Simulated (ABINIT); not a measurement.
Related calculations, starting from SiC (F-43m).

```xyz
2
Lattice="0.0000 2.1790 2.1790 2.1790 0.0000 2.1790 2.1790 2.1790 0.0000" Properties=species:S:1:pos:R:3 pbc="T T T"
Si    0.0000    0.0000    0.0000
C     1.0895    1.0895    1.0895
```

The cell and positions come from the Crystallography Open Database and are kept as given unless a step says otherwise.

One G0W0 run on LDA (8×8×8 mesh, 117 bands, screening to 244.9 eV, Godby-Needs plasmon pole) corrected all points of the mesh. The rows give the highest filled level at some of them and its correction, each set counted from its own valence top. Program: ABINIT 10.8.3.

```tsv
k point	LDA level (eV)	correction (eV)
(-0.250, 0.500, 0.250)	-4.714	-0.256
(0.500, 0.500, 0.000)	-3.199	-0.248
(0.375, 0.375, 0.000)	-2.869	-0.228
(-0.375, 0.250, 0.125)	-2.273	-0.169
(0.250, 0.125, 0.000)	-0.9901	-0.089
(-0.250, 0.125, 0.000)	-0.5861	-0.066
```

Q: Fit the values against the LDA level by a straight line and predict the withheld point, (0.375, 0.250, 0.125) (LDA level = -1.28). How good is the prediction?

Least squares: the means are x = -2.438 and y = -0.176 eV; Σ(x − x̄)(y − ȳ) = 0.5915 and Σ(x − x̄)² = 11.5, so the slope is 0.05145.

correction: -0.051 +0.0515 x eV, with an r.m.s. residual of 0.025 eV. It predicts -0.116 eV; the run gave -0.115 eV, a miss of +0.001 eV, 1 % of the range of the series. The miss is well under the scatter of the fit, which is partly luck.

A rigid shift has slope zero. Here the highest filled band is stretched by 5.1 %, and over these points the correction spans 0.19 eV.

Limits: not at the basis limit.

Measured cost of this study's runs, whether or not they are used above (ABINIT, LDA, SiC, 2 atoms, k-mesh 8×8×8, cutoff 37 Ha), all on 4 MPI ranks of Arm Neoverse V1, shared host:

| run | bands | screening cutoff | frequencies | wall time |
| --- | --- | --- | --- | --- |
| SCF | – | – | – | 4 s |
| states at fixed density | 125 | – | – | 23 s |
| screening | 117 | 9 Ha | plasmon pole | 3.7 min |
| G0W0 self-energy | 117 | 9 Ha | plasmon pole | 37 min |

Each time is that of one step. Some steps read the files of earlier runs, which need not all be listed here.

[Paths, hosts, dates, memory and timing lines, banners, echoed tables and standing remarks are left out of the program output.]

[Logs are printed without paths, hosts, clocks, repeated set-up lines and the standing remarks that a program may print on its own settings, such as how far it seeks lower states.]

[Runs of the session that timed out or met a known fault of the program may be left out.]

[Hosts, paths, dates, database ids (printed as entryN), source tags and the programs' standing remarks are cut or masked in the printed files.]

[G0W0 gaps are taken among the corrected bands and points alone; a level outside them can change the order at an edge.]

[Where the unnamed code stands beside ABINIT at settings called matched, ABINIT's density can come from a denser mesh and the files from another edition; pairs whose starting gaps differed by over 0.03 eV were left out, so agreement reads better than it is.]
